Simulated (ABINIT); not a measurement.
**KF (Carobbiite): changed settings of a GW run in ABINIT**

Aim: change inputs of a GW run on KF (Carobbiite) and see what moves.

Calculated with ABINIT 10.8.3; PBE and many-body steps on it, plane waves.

Most raw output is cut from this account.

### Step 1. The starting structure

It takes space group Fm-3m (No. 225, cubic). The conventional cell has a = 5.344 Å, b = 5.344 Å, c = 5.344 Å, α = 90.00°, β = 90.00°, γ = 90.00°. K has 6 F at 2.67 Å nearest. Nearest to F lie 6 K at 2.67 Å. Farther neighbours and most contacts between anions are not listed.

The cell and positions come from the Crystallography Open Database and are kept as given unless a step says otherwise.

### Step 2. Screening, 6×6×6 mesh, 151 bands, screening to 217.7 eV

This step: ABINIT 10.8.3; RPA screening on PBE, plane waves, norm-conserving pseudopotentials.

The RPA dielectric matrix is built and inverted for each q.

Contents of run.abi:

```
acell 3*1.0 Angstrom
rprim 
  0.000000000000 2.671850000000 2.671850000000
  2.671850000000 0.000000000000 2.671850000000
  2.671850000000 2.671850000000 0.000000000000
ntypat 2
znucl 19 9
natom 2
typat 1 2
xred 
  0.000000000000 0.000000000000 0.000000000000
  0.500000000000 0.500000000000 0.500000000000
pp_dirpath "pseudos"
pseudos "K.upf, F.upf"
ecut 36
ngkpt 6 6 6
nshiftk 1
shiftk 0 0 0
kptopt 1
chksymbreak 0
istwfk *1
occopt 1
irdwfk 1
optdriver 3
nband 151
ecuteps 8
inclvkb 2
awtr 1
symchi 1
indata_prefix "in"
outdata_prefix "out"
tmpdata_prefix "tmp"
```

On the command line:

```
> OMP_NUM_THREADS=1 mpirun -n 4 abinit run.abi > log
```

Wall time 12 min (4 MPI ranks of Intel Xeon Platinum 8259CL at 2.50GHz (Skylake/Cascade Lake), shared host); peak memory 1.8 GiB; 49 min of CPU time.

Numbers from this step:

| Item | Value |
| --- | --- |
| ε∞ with local fields, on this mesh, along the program's q direction | 1.894 |
| the same without local fields | 2.105 |
| plasma frequency | 24.05 eV |
| plane waves in the screening matrix | 283 |

Local fields lower ε∞ by 10 %.

### Step 3. Base

The self-energy is evaluated for the states that the input lists, and the levels follow from it, in one-shot runs by the linearised quasiparticle equation.

This step: G0W0 on PBE, plane waves, norm-conserving pseudopotentials.

Changes to run.abi since step 2:

```diff
@@ -23,8 +23,15 @@
 irdwfk 1
-optdriver 3
+optdriver 4
 nband 151
+gwcalctyp 0
+ecutsigx 36
+symsigma 1
+nkptgw 1
+kptgw 
+  0.0000000000 0.0000000000 0.0000000000
+bdgw 
+  6 12
 ecuteps 8
-inclvkb 2
-awtr 1
-symchi 1
+irdscr 1
+ppmodel 1
 indata_prefix "in"
```

The job ended after 39 s (4 MPI ranks; peak memory 1.8 GiB; 2.6 min of CPU time).

This step gave:

```yaml
g0w0_gap_on_the_points_computed: 9.616 eV
starting_gap_on_the_mesh: 6.199 eV
k_of_the_valence_top: 0, 0, 0
k_of_the_conduction_bottom: 0, 0, 0
z_at_the_valence_top: 0.806
z_at_the_conduction_bottom: 0.898
least_direct_g0w0_gap_on_the_computed_points: 9.616 eV
```

The gap on the mesh goes from 6.20 eV to 9.62 eV, a correction of +3.42 eV.

### Step 4. Scissors in G

Changes to run.abi since step 3:

```diff
@@ -36,2 +36,3 @@
 ppmodel 1
+mbpt_sciss 1.0 eV
 indata_prefix "in"
```

It took 43 s on 4 MPI ranks; peak memory 1.8 GiB; 2.8 min of CPU time.

This step gave:

- G0W0 gap on the points computed: 9.69 eV
- starting gap on the mesh: 6.199 eV
- k of the valence top: 0, 0, 0
- k of the conduction bottom: 0, 0, 0
- Z at the valence top: 0.807
- Z at the conduction bottom: 0.898
- least direct G0W0 gap on the computed points: 9.69 eV

### Step 5. No symmetry in the self-energy

Changes to run.abi since step 4:

```diff
@@ -27,3 +27,3 @@
 ecutsigx 36
-symsigma 1
+symsigma 0
 nkptgw 1
@@ -36,3 +36,2 @@
 ppmodel 1
-mbpt_sciss 1.0 eV
 indata_prefix "in"
```

Run time: 7.7 min. Hardware: 4 MPI ranks; peak memory 1.8 GiB; 31 min of CPU time.

This step gave:

```yaml
g0w0_gap_on_the_points_computed: 9.616 eV
starting_gap_on_the_mesh: 6.199 eV
k_of_the_valence_top: 0, 0, 0
k_of_the_conduction_bottom: 0, 0, 0
least_direct_g0w0_gap_on_the_computed_points: 9.616 eV
```

Against G0W0 in ABINIT (6×6×6 mesh, 151 bands, screening to 217.7 eV, Godby-Needs plasmon pole), the gap moves by +0.000 eV.

### Step 6. Broadening of the poles

Changes to run.abi since step 5:

```diff
@@ -27,3 +27,3 @@
 ecutsigx 36
-symsigma 0
+symsigma 1
 nkptgw 1
@@ -36,2 +36,3 @@
 ppmodel 1
+zcut 0.5 eV
 indata_prefix "in"
```

It took 42 s on 4 MPI ranks; peak memory 1.8 GiB.

Numbers from this step:

- G0W0 gap on the points computed: 9.616 eV
- starting gap on the mesh: 6.199 eV
- k of the valence top: 0, 0, 0
- k of the conduction bottom: 0, 0, 0
- least direct G0W0 gap on the computed points: 9.616 eV

Against G0W0 in ABINIT (6×6×6 mesh, 151 bands, screening to 217.7 eV, Godby-Needs plasmon pole), the gap moves by +0.000 eV.

### Step 7. Exchange cutoff

Changes to run.abi since step 6:

```diff
@@ -26,3 +26,3 @@
 gwcalctyp 0
-ecutsigx 36
+ecutsigx 5.4
 symsigma 1
@@ -36,3 +36,2 @@
 ppmodel 1
-zcut 0.5 eV
 indata_prefix "in"
```

The job ended after 21 s (4 MPI ranks; peak memory 1.2 GiB).

This step gave:

| Item | Value |
| --- | --- |
| G0W0 gap on the points computed | 8.078 eV |
| starting gap on the mesh | 6.199 eV |
| k of the valence top | 0, 0, 0 |
| k of the conduction bottom | 0, 0, 0 |
| Z at the valence top | 0.809 |
| Z at the conduction bottom | 0.899 |
| least direct G0W0 gap on the computed points | 8.078 eV |

### Step 8. Another k mesh than the file's

Changes to run.abi since step 7:

```diff
@@ -15,3 +15,3 @@
 ecut 36
-ngkpt 6 6 6
+ngkpt 7 7 7
 nshiftk 1
@@ -26,3 +26,3 @@
 gwcalctyp 0
-ecutsigx 5.4
+ecutsigx 36
 symsigma 1
```

Wall time 4 s (4 MPI ranks); peak memory 0.21 GiB.

The run stopped with an error after 4 s.

The program's words: Cannot continue, basic dimensions/parameters reported in the header do not agree with input file. Check consistency between the content of the WFK external file and the input file.

The fault put into this input: another k mesh than the file's.

### Step 9. Exchange cutoff of one hartree

Changes to run.abi since step 8:

```diff
@@ -15,3 +15,3 @@
 ecut 36
-ngkpt 7 7 7
+ngkpt 6 6 6
 nshiftk 1
@@ -26,3 +26,3 @@
 gwcalctyp 0
-ecutsigx 36
+ecutsigx 1
 symsigma 1
```

It took 8.7 s on 4 MPI ranks; peak memory 0.6 GiB.

The run ended normally, though the input holds a fault or crude settings.

The fault put into this input: exchange cutoff of one hartree. It printed a gap of 4.05 eV, an artefact of the input.

### Step 10. The runs together

Times are wall times on 4 MPI ranks of Intel Xeon Platinum 8259CL at 2.50GHz (Skylake/Cascade Lake), shared host. The host was busy with other work, so they are no guide to cost. A run's time includes the screening step that it read.

| run | mesh | bands | screening cutoff (eV) | DFT gap (eV) | gap on the mesh (eV) | direct (eV) | ε∞ used | time |
| --- | --- | --- | --- | --- | --- | --- | --- | --- |
| base | 6×6×6 | 151 | 217.7 | 6.199 | 9.616 | 9.616 | 1.89 | 13 min |
| scissors in G | 6×6×6 | 151 | 217.7 | 6.199 | 9.690 | 9.690 | 1.89 | 13 min |
| no symmetry in the self-energy | 6×6×6 | 151 | 217.7 | 6.199 | 9.616 | 9.616 | 1.89 | 20 min |
| broadening of the poles | 6×6×6 | 151 | 217.7 | 6.199 | 9.616 | 9.616 | 1.89 | 13 min |
| exchange cutoff | 6×6×6 | 151 | 217.7 | 6.199 | 8.078 | 8.078 | 1.89 | 13 min |

### Step 11. What came out

| Item | Value |
| --- | --- |
| base | 9.616 eV |
| scissors in G | 9.690 eV |
| no symmetry in the self-energy | 9.616 eV |
| broadening of the poles | 9.616 eV |
| exchange cutoff | 8.078 eV |
| known limits | not at the basis limit |

Scissors in G: +0.074 eV against base (keys changed: mbpt_sciss). No symmetry in the self-energy: no change against base (keys changed: symsigma). Broadening of the poles: no change against base (keys changed: zcut). Exchange cutoff: −1.538 eV against base (keys changed: ecutsigx). Bands and cutoff are finite, so the gap is not at the basis limit. The miss can reach some tenths of an eV and take either sign; the mesh is an error of its own. In the G0W0 runs levels were corrected at 1 k point alone, so a gap called «on the mesh» is the least over those, and an edge elsewhere would be missed.

[Paths, hosts, dates, memory and timing lines, banners, echoed tables and standing remarks are left out of the program output.]

[Logs are printed without paths, hosts, clocks, repeated set-up lines and the standing remarks that a program may print on its own settings, such as how far it seeks lower states.]

[Runs of the session that timed out or met a known fault of the program may be left out.]

[Hosts, paths, dates, database ids (printed as entryN), source tags and the programs' standing remarks are cut or masked in the printed files.]

[G0W0 gaps are taken among the corrected bands and points alone; a level outside them can change the order at an edge.]

[Where the unnamed code stands beside ABINIT at settings called matched, ABINIT's density can come from a denser mesh and the files from another edition; pairs whose starting gaps differed by over 0.03 eV were left out, so agreement reads better than it is.]
